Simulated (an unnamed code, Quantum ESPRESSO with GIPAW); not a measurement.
# Solid-state NMR of CaSO4·2H2O by GIPAW

The task is to compute NMR shifts of CaSO4·2H2O site by site and to simulate its spectra.

**The experiment to be reproduced.** 43Ca quadrupolar coupling 1.28 MHz, 43Ca asymmetry η_Q 0.6, 43Ca isotropic shift -19.1 ppm and 43Ca span 43 ppm, in “Calcium-43 chemical shift and electric field gradient tensor interplay: a sensitive probe of structure, polymorphism, and hydration” (2014; doi:10.1039/c4cp01180e). Shifts are on the scales named with the reference lines below. Signs of C_Q are not measured.

Main program and level: Quantum ESPRESSO with GIPAW 8.0dev (patched build); DFT, PBEsol, plane-wave PAW (pslibrary 1.0.0 recipes), scalar-relativistic, GIPAW; a patched development version of the program.

This is a report of a sequence of runs, with most program output left out.

### Step 1. The structure

The structure is monoclinic, space group C2/c (No. 15). Conventional cell: a = 6.287 Å, b = 15.213 Å, c = 5.680 Å, α = 90.00°, β = 114.09°, γ = 90.00°. Ca has 8 O at 2.35 to 2.56 Å nearest. Nearest to S lie 4 O at 1.49 to 1.50 Å. Nearest to O lie 2 H at 0.99 Å and 1 Ca at 2.35 Å. O has 1 S at 1.49 Å and 2 Ca at 2.40 to 2.53 Å nearest. Nearest to O lie 1 S at 1.50 Å and 2 H at 1.78 to 1.86 Å and 1 Ca at 2.56 Å. H has 1 O at 0.99 Å nearest. Farther neighbours and most contacts between anions are not listed.

The cell is an entry of the Crystallography Open Database.

This structure had its atoms relaxed beforehand (DFT, PBEsol, plane-wave PAW (pslibrary 1.0.0 recipes), Quantum ESPRESSO with GIPAW), starting from the database entry, since shieldings follow bond lengths closely.

### Step 2. Ground state

GIPAW is a response on top of the ground state, so the wavefunctions come first. Their errors pass straight into the induced current, hence the tight threshold. No empty states are asked for: the response is solved without them. The mesh has a spacing of 0.41 Å⁻¹ at most. The PAW files were made with ld1.x from the pslibrary 1.0.0 recipes, with GIPAW reconstruction switched on.

run_scf.py reads:

```python
from ase import Atoms
from ase.calculators.espresso import Espresso, EspressoProfile

atoms = Atoms(
    ['Ca', 'Ca', 'S', 'S', 'O', 'O', 'O', 'O', 'O', 'O', 'O', 'O', 'O', 'O', 'O', 'O', 'H', 'H', 'H', 'H', 'H', 'H', 'H', 'H'],
    cell=[
        [3.14344500, -7.60655000, 0.00000000],
        [3.14344500, 7.60655000, 0.00000000],
        [-2.31799824, 0.00000000, 5.18539061],
    ],
    scaled_positions=[
        [0.16836408, 0.83163592, 0.75000000],
        [0.83163592, 0.16836408, 0.25000000],
        [0.67076813, 0.32923187, 0.75000000],
        [0.32923187, 0.67076813, 0.25000000],
        [0.27638117, 0.13924602, 0.07991734],
        [0.86075398, 0.72361883, 0.42008266],
        [0.72361883, 0.86075398, 0.92008266],
        [0.13924602, 0.27638117, 0.57991734],
        [0.63900193, 0.18632171, 0.90824598],
        [0.81367829, 0.36099807, 0.59175402],
        [0.36099807, 0.81367829, 0.09175402],
        [0.18632171, 0.63900193, 0.40824598],
        [0.41323228, 0.18332948, 0.58228009],
        [0.81667052, 0.58676772, 0.91771991],
        [0.58676772, 0.81667052, 0.41771991],
        [0.18332948, 0.41323228, 0.08228009],
        [0.24734907, 0.23715422, 0.08758938],
        [0.76284578, 0.75265093, 0.41241062],
        [0.75265093, 0.76284578, 0.91241062],
        [0.23715422, 0.24734907, 0.58758938],
        [0.34246574, 0.16577914, 0.26072762],
        [0.83422086, 0.65753426, 0.23927238],
        [0.65753426, 0.83422086, 0.73927238],
        [0.16577914, 0.34246574, 0.76072762],
    ],
    pbc=True,
)
atoms.calc = Espresso(
    profile=EspressoProfile(command='mpirun -np 4 pw.x -nk 4', pseudo_dir='./'),
    pseudopotentials={
        'Ca': 'Ca.pbesol-spn-kjpaw_psl.1.0.0-gipaw.UPF',
        'S': 'S.pbesol-n-kjpaw_psl.1.0.0-gipaw.UPF',
        'O': 'O.pbesol-n-kjpaw_psl.1.0.0-gipaw.UPF',
        'H': 'H.pbesol-kjpaw_psl.1.0.0-gipaw.UPF',
    },
    input_data={
        'control': {'calculation': 'scf', 'prefix': 'x', 'outdir': './tmp/'},
        'system': {'ecutwfc': 55, 'ecutrho': 330, 'nbnd': 56},
        'electrons': {'conv_thr': 1.0e-10, 'mixing_beta': 0.7, 'electron_maxstep': 100},
    },
    kpts=(3, 3, 3),
    koffset=(0, 0, 0),
)
print('energy', atoms.get_potential_energy(), 'eV')
```

ASE writes espresso.pwi from it and starts pw.x, whose log goes to espresso.pwo.

The run is started by

```bash
python run_scf.py
```

It converged in 36 cycles to an estimated accuracy of 9e-12 Ry, on 10 irreducible k-points.

### Step 3. GIPAW: job nmr

The job finds the current that a weak uniform field induces (applied as a long wave, q_gipaw) and the field that this current makes at each nucleus. On atoms with p or d valence electrons much of the paramagnetic part arises close to the nucleus, where the PAW partial waves rebuild the true states. pawproj makes the reconstruction use the PAW data sets' own projectors.

nmr.in reads:

```
&inputgipaw
  job = 'nmr'
  prefix = 'x'
  tmp_dir = './tmp/'
  restart_mode = 'from_scratch'
  verbosity = 'low'
  q_gipaw = 0.01
  spline_ps = .true.
  conv_threshold = 1.0d-11
  use_nmr_macroscopic_shape = .false.
  pawproj(1) = .true.
  pawproj(2) = .true.
  pawproj(3) = .true.
  pawproj(4) = .true.
/
```

The run is started by

```bash
mpirun -np 4 gipaw.x -in nmr.in > nmr.out
```

The f-sum rule is met to 0.0051 of 110.5 (0.005 %). Converged shieldings require that this miss be small, but a small miss does not prove them.

From the symmetric part of each tensor, with principal values σ11 ≤ σ22 ≤ σ33: σ_iso is their mean, the span is σ33 − σ11 and the skew 3(σ_iso − σ22)/span. (gipaw.x prints an anisotropy in another convention.)

```tsv
site	atom no.	atoms in cell	σ_iso (ppm)	span (ppm)	skew
Ca	1	2	1134	59	-0.36
S	3	2	104.3	10.2	-0.89
O(1)	5	4	245.6	35.4	0.06
O(2)	9	4	56.2	117.1	0.74
O(3)	13	4	60.5	112.4	0.83
H(1)	17	4	17.22	26.02	0.90
H(2)	21	4	16.00	27.57	0.86
```

The macroscopic shape term is switched off. For a spherical sample the valence susceptibility of this run would add about 8 ppm to every site, a rough estimate, since the susceptibility converges slowly and lacks part of the PAW terms. Differences within the crystal don't depend on it, but shieldings of different compounds can't be compared to better than a few ppm without it.

In this run the largest span is that of O(2) (site symmetry 1), with principal values 12.1, 27.2 and 129.2 ppm. On O(2) the most shielded direction lies 5° off its short bond to S: a field along the bond can't mix the bonding orbital with those across it, so the paramagnetic term is smallest there. On O(3) the most shielded direction lies along its short bond to S: a field along the bond can't mix the bonding orbital with those across it, so the paramagnetic term is smallest there.

### Step 4. Electric field gradients

43Ca, 2H, 17O and 33S have a quadrupole moment, which couples to the field gradient and broadens the lines. The gradient is a property of the ground-state density and needs no response; it is taken from a second code that counts the whole PAW charge. C_Q = eQV_zz/h, with Q = -0.0408 barn for 43Ca, 0.00285783 barn for 2H, -0.02558 barn for 17O, -0.0694 barn for 33S.

This step: DFT, PBEsol, plane-wave PAW, default files (PAW set soft_2), scalar-relativistic, field gradients (unnamed code), on the same atoms.

input.yaml reads:

```yaml
crystal:
  lattice:
    - [3.143445, -7.60655, 0.0]
    - [3.143445, 7.60655, 0.0]
    - [-2.3179982381, 0.0, 5.1853906105]
  atoms:
    - { symbol: Ca, position: [0.1683640792, 0.8316359208, 0.75] }
    - { symbol: Ca, position: [0.8316359208, 0.1683640792, 0.25] }
    - { symbol: S, position: [0.6707681258, 0.3292318742, 0.75] }
    - { symbol: S, position: [0.3292318742, 0.6707681258, 0.25] }
    - { symbol: O, position: [0.2763811729, 0.1392460236, 0.0799173391] }
    - { symbol: O, position: [0.8607539764, 0.7236188271, 0.4200826609] }
    - { symbol: O, position: [0.7236188271, 0.8607539764, 0.9200826609] }
    - { symbol: O, position: [0.1392460236, 0.2763811729, 0.5799173391] }
    - { symbol: O, position: [0.639001926, 0.1863217111, 0.9082459755] }
    - { symbol: O, position: [0.8136782889, 0.360998074, 0.5917540245] }
    - { symbol: O, position: [0.360998074, 0.8136782889, 0.0917540245] }
    - { symbol: O, position: [0.1863217111, 0.639001926, 0.4082459755] }
    - { symbol: O, position: [0.4132322826, 0.1833294825, 0.5822800929] }
    - { symbol: O, position: [0.8166705175, 0.5867677174, 0.9177199071] }
    - { symbol: O, position: [0.5867677174, 0.8166705175, 0.4177199071] }
    - { symbol: O, position: [0.1833294825, 0.4132322826, 0.0822800929] }
    - { symbol: H, position: [0.2473490728, 0.2371542227, 0.0875893825] }
    - { symbol: H, position: [0.7628457773, 0.7526509272, 0.4124106175] }
    - { symbol: H, position: [0.7526509272, 0.7628457773, 0.9124106175] }
    - { symbol: H, position: [0.2371542227, 0.2473490728, 0.5875893825] }
    - { symbol: H, position: [0.3424657442, 0.165779138, 0.2607276217] }
    - { symbol: H, position: [0.834220862, 0.6575342558, 0.2392723783] }
    - { symbol: H, position: [0.6575342558, 0.834220862, 0.7392723783] }
    - { symbol: H, position: [0.165779138, 0.3424657442, 0.7607276217] }
kpoints:
  mp_grid: { grid: [3, 3, 4] }
scf:
  occupations: { method: fixed }
hamiltonian:
  xc: pbesol
  pseudopotentials: { kind: paw, frozen_core: stored }
output:
  forces: false
  stress: false
  efg:
    quadrupole_moments_barn: { Ca: -0.0408, S: -0.0694, O: -0.02558, H: 0.00285783 }
```

The run is started by

```bash
dft run input.yaml --threads 4 --pin off --max-ram 16384MiB --backend cpu --events-out ev --progress --plain --runs-dir out
```

The job ended after 6.1 s (4 threads; peak memory 0.81 GiB; 18 s of CPU time).

Among nuclei of half-integer spin the second-order effect is largest for 17O on O(1) (spin 5/2, C_Q 9.03 MHz): at 9.4 T it moves the centre of gravity of the MAS line by -195 ppm from δ_iso, and by a quarter of that at twice the field, by δ_Q = −(3/40)(C_Q/ν0)²(1 + η²/3)[I(I+1) − 3/4]/[I²(2I−1)²] × 10⁶ ppm with ν0 = 54.3 MHz.

### Step 5. From shieldings to shifts

Spectra are read against a reference compound, and shifts rise as shieldings fall. A slope other than one corrects for the functional's tendency to overstate or understate differences of shielding. For ¹H and ⁷Li, with little paramagnetic shielding, slope and scatter come mostly from geometry, vibration and the shape term.

To turn shieldings into shifts, lines fitted to measured solids are used. 1H: δ = (29.71 − σ) / 1.204, zero at TMS, fitted to 11 measured values, from Ca(BH4)2, Ca(OH)2, CsH2PO4, LiBH4, LiH, MgH2, NaH, NaOH and NH4H2PO4, with a scatter of 0.61 ppm r.m.s., with σ taken with the shape term of a sphere (7.7 ppm here); 43Ca: δ = (1115 − σ) / 1.210, zero at aqueous Ca2+, fitted to 4 measured values, from CaCl2, CaCrO4, Ca(OH)2 and CaO, with a scatter of 6.7 ppm r.m.s. (this compound left out), with σ taken with the shape term of a sphere (7.7 ppm here). Kinds of site that fitted badly were split off after the misses were seen, so the scatter is that of the points kept.

Covalently bonded atoms count as neighbours within 1.18 times the sum of their radii. Otherwise a cation's neighbours lie within 1.2 times its shortest bond (1.3 for large cations, each anion's radius taken off where they differ), and an anion's are the cations that count it.

```tsv
site	atom no.	atoms in cell	surroundings	bonds (Å)	δ_iso (ppm)	C_Q (MHz)	η_Q
Ca	1	2	CaO8	2.35 to 2.56	-22	1.46	0.91
S	3	2	SO4	1.49 to 1.50	-	-0.49	0.75
O(1)	5	4	water; 3 neighbours	0.99 to 2.35	-	9.03	0.73
O(2)	9	4	non-bridging on S; 3 neighbours	1.49 to 2.53	-	-8.40	0.10
O(3)	13	4	non-bridging on S	1.50 to 2.56	-	-8.37	0.06
H(1)	17	4	bound to O, H bond to O at 1.86 Å	0.987	3.94	0.243	0.14
H(2)	21	4	bound to O, H bond to O at 1.78 Å	0.993	4.96	0.226	0.15
```

By surroundings the O shieldings are non-bridging on S: 56.2 to 60.5; water: 245.6 ppm. The 2 H sites spread over 1.22 ppm in shielding, from H(2) (least shielded) to H(1).

Simulated spectrum: 43Ca fast MAS, 16.4 T (47.1 MHz), central transition to second order, lines broadened by 3 ppm; rigid lattice, with dipolar and J couplings and satellite transitions left out.

δ (ppm), intensity and a bar:
```
     -9.6       0.00 
    -10.6       0.00 
    -11.5       0.00 
    -12.5       0.01 
    -13.4       0.01 
    -14.4       0.01 
    -15.4       0.01 
    -16.3       0.01 
    -17.2       0.01 
    -18.2       0.02 #
    -19.1       0.03 #
    -20.1       0.08 ##
    -21.1       0.19 ######
    -22.1       0.39 ############
    -23.0       0.63 ###################
    -23.9       0.88 ##########################
    -24.9       1.00 ##############################
    -25.8       0.89 ###########################
    -26.8       0.63 ###################
    -27.8       0.39 ############
    -28.7       0.23 #######
    -29.7       0.11 ###
    -30.6       0.05 #
    -31.6       0.02 #
    -32.5       0.02 
    -33.5       0.01 
    -34.5       0.01 
    -35.4       0.01 
    -36.3       0.01 
    -37.3       0.01 
    -38.2       0.00 
    -39.2       0.00 
    -40.2       0.00 
    -41.1       0.00
```

Most prominent maxima (ppm: height): -24.9: 1.00.

Simulated spectrum: 1H MAS at 25 kHz, 9.4 T (400.2 MHz), lines broadened by 0.5 ppm; rigid lattice, with dipolar and J couplings left out. Lines over 1.5 % of the strongest (ppm: area): 4.96: 1.00, 3.94: 1.00.

At this broadening the 2 isotropic lines are resolved; in a real sample the residual dipolar coupling among these abundant spins may hide that.

### Step 6. Against experiment

```tsv
quantity	site	measured	calculated	difference
43Ca quadrupolar coupling (MHz)	Ca	1.28	1.46	+0.18
43Ca asymmetry η_Q ()	Ca	0.6	0.91	+0.31
43Ca isotropic shift (ppm)	Ca	-19.1	-21.8	-2.7
43Ca span (ppm)	Ca	43	48.9	+5.9
```

### Step 7. Summary of results

```
43Ca shift                       : -22 ppm
43Ca size of C_Q                 : 1.46 MHz
1H shift                         : 4.96, 3.94 ppm
2H size of C_Q                   : 0.226, 0.243 MHz
17O shielding without shape term : 56.2, 60.5, 245.6 ppm
17O size of C_Q                  : 8.40, 8.37, 9.03 MHz
33S shielding without shape term : 104.3 ppm
33S size of C_Q                  : 0.49 MHz
```

**Reading.** 43Ca has one site (CaO8), with isotropic shift -22 ppm and C_Q 1.46 MHz. 1H has 2 sites, in the ratio 1:1: H(2) (bound to O, H bond to O at 1.78 Å) at a shift of 4.96 and H(1) (bound to O, H bond to O at 1.86 Å) at a shift of 3.94 ppm. Verdict on the shifts: 43Ca good, missed by 2.8 ppm at most, within the scatter of its line. The couplings are off by up to 13.9 %. The cause was not traced; the calculation is for static atoms, and field gradients are sensitive to small errors of the structure. No sound run at another cutoff or mesh is at hand, so convergence rests on the f-sum rule and on experience with these files. Semilocal functionals place the empty 3d states of Ca too low, which is known to deshield neighbouring O too much. Hydrogen's values are less sure: spans of ¹H carry errors of some ppm on PAW files, the bulk susceptibility matters on its narrow scale, and it is treated as a fixed classical nucleus at 0 K. In PBE checks against another PAW code, field gradients made this way came out (cores as stored) 4 to 9 % larger on O (three silicas and corundum) and 6 % smaller on Al (corundum alone). Groups such as H2O often reorient fast at room temperature, which averages anisotropies and couplings that this rigid-lattice calculation keeps whole. This build of gipaw.x prints that it is not audited and that its numbers are no references by themselves. It also reports spline_ps as false although the input sets it; why was not traced. The field gradients use PAW files made for PBE.

[Logs are printed without paths, hosts, clocks, repeated set-up lines and the standing remarks that a program may print on its own settings, such as how far it seeks lower states.]

[Hosts, paths, dates, database ids (printed as entryN), source tags and the programs' standing remarks are cut or masked in the printed files.]

[Where no reference line passes its bar on scatter, no shift is given, so a measured shift of this compound may stand uncompared.]
